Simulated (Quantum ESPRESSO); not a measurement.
## PtS2 (P-3m1): functionals and potentials for phonons

Aim: how far do the phonons of PtS2 (P-3m1) hang on the functional and the potentials?

Program: Quantum ESPRESSO 7.5. Level of theory: DFT LDA, scalar-relativistic, plane waves, PseudoDojo norm-conserving pseudopotentials. Results are calculated unless marked as measured.

### 1. The structure

It takes space group P-3m1 (No. 164, trigonal). Conventional cell: a = 3.543 Å, b = 3.543 Å, c = 5.039 Å, α = 90.00°, β = 90.00°, γ = 120.00°. Pt has 6 S at 2.34 Å nearest. Nearest to S lie 3 Pt at 2.34 Å. Farther neighbours and most contacts between anions are not listed.

Structure file:

```cif
data_structure
_symmetry_space_group_name_H-M 'P-3m1'
_symmetry_Int_Tables_number 164
_cell_length_a 3.5432
_cell_length_b 3.5432
_cell_length_c 5.0388
_cell_angle_alpha 90.000
_cell_angle_beta 90.000
_cell_angle_gamma 120.000
_cell_volume 54.78
loop_
_atom_site_label
_atom_site_type_symbol
_atom_site_symmetry_multiplicity
_atom_site_Wyckoff_symbol
_atom_site_fract_x
_atom_site_fract_y
_atom_site_fract_z
_atom_site_occupancy
Pt1 Pt 1 a 0.00000 0.00000 0.00000 1
S1 S 2 d 0.33333 0.66667 0.22700 1
```

### 2. A first look

Before anything dear is run, a loose run with smearing shows whether this is a metal and how far the cell is from rest.

probe.in reads:

```
&control
   calculation = 'scf'
   prefix = 'x'
   outdir = './tmp'
   pseudo_dir = './pseudo'
   tprnfor = .true.
   tstress = .true.
   verbosity = 'high'
/
&system
   ibrav = 0
   nat = 3
   ntyp = 2
   ecutwfc = 84.0
   occupations = 'smearing'
   smearing = 'gaussian'
   degauss = 0.01
/
&electrons
   conv_thr = 1.0d-07
   mixing_beta = 0.7
   electron_maxstep = 100
/
ATOMIC_SPECIES
 Pt    195.0840  Pt.upf
 S      32.0600  S.upf
CELL_PARAMETERS angstrom
     3.543200000    0.000000000    0.000000000
    -1.771600000    3.068501210    0.000000000
     0.000000000    0.000000000    5.038800000
ATOMIC_POSITIONS crystal
 Pt     0.000000000   0.000000000   0.000000000
 S      0.333333330   0.666666670   0.227000000
 S      0.666666670   0.333333330   0.773000000
K_POINTS automatic
 6 6 4 0 0 0
```

Launch:

```console
> OMP_NUM_THREADS=1 mpirun -n 8 pw.x -nk 8 -in probe.in > probe.out
```

The log of the run:

```text
[banners, grids, parts of the stress and lines that vanish by symmetry left out]
Program PWSCF v.7.5
     Message from routine setup:
     using ibrav=0 with symmetry is DISCOURAGED, use correct ibrav instead
[...]
kinetic-energy cutoff     =      84.0000  Ry
     charge density cutoff     =     336.0000  Ry
     scf convergence threshold =      1.0E-07
[...]
Exchange-correlation= SLA  PW   NOGX NOGC
                           (   1   4   0   0   0   0   0)
[...]
12 Sym. Ops., with inversion, found
[...]
(     0          1          0      )
                  (     0          0          1      )
[...]
(  0.0000000  1.0000000  0.0000000 )
                  (  0.0000000  0.0000000  1.0000000 )
[...]
(    -1         -1          0      )
                  (     0          0         -1      )
[...]
(    -1          0          0      )
                  (     0          0          1      )
[...]
( -0.8660254 -0.5000000  0.0000000 )
                  (  0.0000000  0.0000000  1.0000000 )
[...]
number of k points=    24  Gaussian smearing, width (Ry)=  0.0100
[...]
End of self-consistent calculation
[...]
the Fermi energy is    11.2090 ev
!    total energy              =    -305.69993199 Ry
[...]
convergence has been achieved in   9 iterations
[...]
atom    1 type  1   force =     0.00000000   -0.00000000    0.00000000
     atom    2 type  2   force =     0.00000000    0.00000000    0.03075994
     atom    3 type  2   force =     0.00000000    0.00000000   -0.03075994
[...]
Total force =     0.043501     Total SCF correction =     0.000288
[...]
total   stress  (Ry/bohr**3)                   (kbar)     P=       33.73
[...]
XML data file, charge density, pseudopotentials, collected wavefunctions

   JOB DONE.
```

The job ended after 5.5 s (8 MPI ranks of Arm Neoverse V1, shared host; 44 s of CPU time).

Numbers from this step:

| Quantity | Value |
| --- | --- |
| volume per atom | 18.26 Å³ |
| pressure | 3.373 GPa |
| gap on the k-mesh | 0.8537 eV |

A gap of 0.85 eV opens on this mesh, so the crystal is taken as an insulator; the start stands at 3.4 GPa.

### 3. Relaxing the cell and atoms

The relaxation runs at a cutoff a fifth above that of the response, since stress converges more slowly with the basis than frequencies do. Forces and stress are brought to rest with tight thresholds.

relax.in reads:

```
&control
   calculation = 'vc-relax'
   prefix = 'x'
   outdir = './tmp'
   pseudo_dir = './pseudo'
   tprnfor = .true.
   tstress = .true.
   forc_conv_thr = 2.0d-05
   etot_conv_thr = 1.0d-07
   nstep = 40
/
&system
   ibrav = 0
   nat = 3
   ntyp = 2
   ecutwfc = 101
   occupations = 'fixed'
   nbnd = 17
/
&electrons
   conv_thr = 1.0d-11
   mixing_beta = 0.7
   electron_maxstep = 100
/
&ions
/
&cell
   press_conv_thr = 0.2
/
ATOMIC_SPECIES
 Pt    195.0840  Pt.upf
 S      32.0600  S.upf
CELL_PARAMETERS angstrom
     3.543200000    0.000000000    0.000000000
    -1.771600000    3.068501210    0.000000000
     0.000000000    0.000000000    5.038800000
ATOMIC_POSITIONS crystal
 Pt     0.000000000   0.000000000   0.000000000
 S      0.333333330   0.666666670   0.227000000
 S      0.666666670   0.333333330   0.773000000
K_POINTS automatic
 9 9 4 0 0 0
```

Launch:

```console
> OMP_NUM_THREADS=1 mpirun -n 8 pw.x -nk 8 -in relax.in > relax.out
```

The log of the run:

```text
[banners, grids, parts of the stress and lines that vanish by symmetry left out]
[banner, memory and clock lines left out]
Program PWSCF v.7.5

[...]
kinetic-energy cutoff     =     101.0000  Ry
     charge density cutoff     =     404.0000  Ry
     scf convergence threshold =      1.0E-11
[...]
energy convergence thresh.=      1.0E-07
     force convergence thresh. =      2.0E-05
     press convergence thresh. =      2.0E-01
     Exchange-correlation= SLA  PW   NOGX NOGC
                           (   1   4   0   0   0   0   0)
[...]
12 Sym. Ops., with inversion, found
[...]
number of k points=    43
[...]
End of self-consistent calculation
[...]
highest occupied, lowest unoccupied level (ev):    10.7623   11.6360
!    total energy              =    -305.70022246 Ry
[...]
convergence has been achieved in  12 iterations
[...]
atom    1 type  1   force =     0.00000000    0.00000000    0.00000000
     atom    2 type  2   force =     0.00000000    0.00000000    0.03050837
     atom    3 type  2   force =    -0.00000000   -0.00000000   -0.03050837
     Total force =     0.043145     Total SCF correction =     0.000004
[...]
total   stress  (Ry/bohr**3)                   (kbar)     P=       33.57
[...]
number of bfgs steps    =   0
[...]
CELL_PARAMETERS (angstrom)
[...]
ATOMIC_POSITIONS (crystal)
Pt               0.0000000000        0.0000000000        0.0000000000
S                0.3333333300        0.6666666700        0.2302040041
S                0.6666666700        0.3333333300        0.7697959959
[...]
New effective cutoffs (rho, wfc):  399.34   99.91
[...]
End of self-consistent calculation
[...]
highest occupied, lowest unoccupied level (ev):    10.4604   11.2731
!    total energy              =    -305.70208980 Ry
[...]
convergence has been achieved in   8 iterations
[...]
atom    1 type  1   force =     0.00000000   -0.00000000    0.00000000
     atom    2 type  2   force =    -0.00000000   -0.00000000    0.01231907
     atom    3 type  2   force =    -0.00000000   -0.00000000   -0.01231907
     Total force =     0.017422     Total SCF correction =     0.000000
[...]
total   stress  (Ry/bohr**3)                   (kbar)     P=       -6.52
[...]
number of bfgs steps    =   1
[...]
CELL_PARAMETERS (angstrom)
[...]
ATOMIC_POSITIONS (crystal)
Pt               0.0000000000       -0.0000000000       -0.0000000000
[...]
New effective cutoffs (rho, wfc):  400.09  100.04
[...]
End of self-consistent calculation
[...]
highest occupied, lowest unoccupied level (ev):    10.4907   11.2930
!    total energy              =    -305.70252646 Ry
[...]
convergence has been achieved in   8 iterations
[...]
atom    1 type  1   force =     0.00000000    0.00000000   -0.00000000
     atom    2 type  2   force =    -0.00000000   -0.00000000    0.00813148
     atom    3 type  2   force =     0.00000000    0.00000000   -0.00813148
     Total force =     0.011500     Total SCF correction =     0.000007
[...]
total   stress  (Ry/bohr**3)                   (kbar)     P=      -11.09
[...]
number of bfgs steps    =   2
[...]
CELL_PARAMETERS (angstrom)
[...]
ATOMIC_POSITIONS (crystal)
[...]
New effective cutoffs (rho, wfc):  401.75  100.49
[...]
Total force =     0.001297     Total SCF correction =     0.000001
[...]
total   stress  (Ry/bohr**3)                   (kbar)     P=       16.99
[...]
number of bfgs steps    =  11
[...]
highest occupied, lowest unoccupied level (ev):    13.2929   13.1914
!    total energy              =    -305.70668638 Ry
[...]
convergence has been achieved in   8 iterations
[...]
Total force =     0.000568     Total SCF correction =     0.000002
[...]
total   stress  (Ry/bohr**3)                   (kbar)     P=        9.25
[...]
number of bfgs steps    =  12
[...]
highest occupied, lowest unoccupied level (ev):    13.1537   13.0504
!    total energy              =    -305.70681729 Ry
[...]
convergence has been achieved in   8 iterations
[...]
Total force =     0.000083     Total SCF correction =     0.000001
[...]
total   stress  (Ry/bohr**3)                   (kbar)     P=        0.77
[...]
number of bfgs steps    =  13
[...]
New effective cutoffs (rho, wfc):  491.17  123.16
[...]
highest occupied, lowest unoccupied level (ev):    13.1557   13.0472
!    total energy              =    -305.70681859 Ry
[...]
convergence has been achieved in   7 iterations
[...]
atom    2 type  2   force =    -0.00000000   -0.00000000    0.00004279
     atom    3 type  2   force =    -0.00000000    0.00000000   -0.00004279
     Total force =     0.000061     Total SCF correction =     0.000000
[...]
total   stress  (Ry/bohr**3)                   (kbar)     P=        0.05
[...]
number of bfgs steps    =  14
[...]
CELL_PARAMETERS (angstrom)
[...]
ATOMIC_POSITIONS (crystal)
[...]
New effective cutoffs (rho, wfc):  491.28  123.19
[...]
End of self-consistent calculation
[...]
highest occupied, lowest unoccupied level (ev):    13.1580   13.0485
!    total energy              =    -305.70681860 Ry
[...]
convergence has been achieved in   6 iterations
[...]
atom    1 type  1   force =     0.00000000   -0.00000000   -0.00000000
     atom    2 type  2   force =     0.00000000    0.00000000    0.00001673
     atom    3 type  2   force =    -0.00000000    0.00000000   -0.00001673
     Total force =     0.000024     Total SCF correction =     0.000000
[...]
total   stress  (Ry/bohr**3)                   (kbar)     P=        0.02
[...]
bfgs converged in  16 scf cycles and  15 bfgs steps
[...]
End of BFGS Geometry Optimization
     Final enthalpy           =    -305.7068186003 Ry
     File ./tmp/x.bfgs deleted, as requested
[...]
CELL_PARAMETERS (angstrom)
[...]
ATOMIC_POSITIONS (crystal)
[...]
S                0.3333333300        0.6666666700        0.2607792414
S                0.6666666700        0.3333333300        0.7392207586
[...]
Final scf calculation at the relaxed structure.
[...]
kinetic-energy cutoff     =     101.0000  Ry
     charge density cutoff     =     404.0000  Ry
     scf convergence threshold =      2.1E-13
[...]
press convergence thresh. =      2.0E-01
     Exchange-correlation= SLA  PW   NOGX NOGC
                           (   1   4   0   0   0   0   0)
[...]
12 Sym. Ops., with inversion, found
[...]
number of k points=    43
[...]
End of self-consistent calculation
[...]
highest occupied, lowest unoccupied level (ev):    13.1580   13.0485
!    total energy              =    -305.70680382 Ry
[...]
convergence has been achieved in  13 iterations
[...]
atom    1 type  1   force =    -0.00000000   -0.00000000    0.00000000
     atom    2 type  2   force =    -0.00000000   -0.00000000    0.00001831
     atom    3 type  2   force =    -0.00000000   -0.00000000   -0.00001831
     Total force =     0.000026     Total SCF correction =     0.000000
[...]
total   stress  (Ry/bohr**3)                   (kbar)     P=       -0.01
[...]
XML data file, charge density, pseudopotentials, collected wavefunctions
```

Elapsed: 3.3 min, on 8 MPI ranks.

Step by step:

```csv
step,energy less that of the first step (eV),largest force (eV/Å),pressure (GPa),volume (Å³)
1,0.0000,0.7844,3.36,54.78
2,-0.0254,0.3167,-0.65,55.73
3,-0.0313,0.2091,-1.11,55.63
4,-0.0371,0.1354,-1.15,55.35
5,-0.0437,0.0590,-0.90,54.80
6,-0.0488,0.0162,-0.30,53.88
7,-0.0518,0.0282,-0.01,53.40
8,-0.0553,0.0317,0.20,52.97
9,-0.0606,0.0324,0.43,52.39
10,-0.0684,0.0298,0.74,51.59
11,-0.0782,0.0240,1.18,50.48
12,-0.0846,0.0236,1.70,49.01
13,-0.0879,0.0103,0.93,49.60
14,-0.0897,0.0015,0.08,49.92
15,-0.0897,0.0011,0.01,49.92
16,-0.0897,0.0004,0.00,49.92
17,-0.0895,0.0005,0.00,49.92
```

```
conventional cell, symmetrised  before  after  change
                         a (Å)   3.543  3.560  +0.5 %
                         b (Å)   3.543  3.560  +0.5 %
                         c (Å)   5.039  4.549  -9.7 %
              volume (Å³/atom)   18.26  16.64  -8.9 %
```

The atoms that moved most (Å, as changes of fractional coordinates times the final cell):

```csv
atom,dx,dy,dz,length
S3,0.000,0.000,-0.154,0.154
S2,0.000,0.000,0.154,0.154
```

The relaxed structure:

```
CELL_PARAMETERS angstrom
3.55954 0.00000 0.00000
-1.77977 3.08265 0.00000
0.00000 0.00000 4.54901
ATOMIC_POSITIONS crystal
Pt 0.00000 0.00000 0.00000
S 0.33333 0.66667 0.26078
S 0.66667 0.33333 0.73922
```

The last row of the table of steps is pw.x's closing run on a basis chosen anew for the final cell, so its energy can jump.

Read from the output:

| Property | Result |
| --- | --- |
| volume per atom | 16.64 Å³ |
| pressure | -0.001333 GPa |
| gap on the k-mesh | 0 eV |

The volume changes by -8.9 % from the cell with which this run began.

### 4. Ground state

The response is built on this ground state, so it is converged far tighter than an energy would need. Occupations are smeared.

scf.in reads:

```
&control
   calculation = 'scf'
   prefix = 'x'
   outdir = './tmp'
   pseudo_dir = './pseudo'
   tprnfor = .true.
   tstress = .true.
/
&system
   ibrav = 0
   nat = 3
   ntyp = 2
   ecutwfc = 84.0
   occupations = 'smearing'
   smearing = 'gaussian'
   degauss = 0.003
/
&electrons
   conv_thr = 1.0d-12
   mixing_beta = 0.7
   electron_maxstep = 100
/
ATOMIC_SPECIES
 Pt    195.0840  Pt.upf
 S      32.0600  S.upf
CELL_PARAMETERS angstrom
     3.559536824    0.000000000    0.000000000
    -1.779768412    3.082649316    0.000000000
     0.000000000    0.000000000    4.549007616
ATOMIC_POSITIONS crystal
 Pt     0.000000000   0.000000000   0.000000000
 S      0.333333333   0.666666667   0.260779241
 S      0.666666667   0.333333333   0.739220759
K_POINTS automatic
 12 12 8 0 0 0
```

Launch:

```console
> OMP_NUM_THREADS=1 mpirun -n 8 pw.x -nk 8 -in scf.in > scf.out
```

The log of the run:

```text
[banners, grids, parts of the stress and lines that vanish by symmetry left out]
[banner, memory and clock lines left out]
Program PWSCF v.7.5

[...]
kinetic-energy cutoff     =      84.0000  Ry
     charge density cutoff     =     336.0000  Ry
     scf convergence threshold =      1.0E-12
[...]
Exchange-correlation= SLA  PW   NOGX NOGC
                           (   1   4   0   0   0   0   0)
[...]
12 Sym. Ops., with inversion, found
[...]
number of k points=   131  Gaussian smearing, width (Ry)=  0.0030
[...]
End of self-consistent calculation
[...]
the Fermi energy is    12.9949 ev
!    total energy              =    -305.70689229 Ry
[...]
convergence has been achieved in  13 iterations
[...]
atom    1 type  1   force =     0.00000000    0.00000000    0.00000000
     atom    2 type  2   force =     0.00000000    0.00000000    0.00075165
     atom    3 type  2   force =     0.00000000    0.00000000   -0.00075165
     Total force =     0.001063     Total SCF correction =     0.000000
[...]
total   stress  (Ry/bohr**3)                   (kbar)     P=       -0.06
[...]
XML data file, charge density, pseudopotentials, collected wavefunctions
```

It took 34 s on 8 MPI ranks.

Numbers from this step:

| Item | Value |
| --- | --- |
| pressure | -0.006000 GPa |

The cell stands at -0.0060 GPa, close enough for phonons.

(Continued in part 2 of 7.)

[Host names and launcher messages were left out of these logs when they were recorded.]

[Logs are printed without paths, hosts, clocks, repeated set-up lines and the standing remarks that a program may print on its own settings, such as how far it seeks lower states.]

[Hosts, paths, dates, database ids (printed as entryN), source tags and the programs' standing remarks are cut or masked in the printed files.]
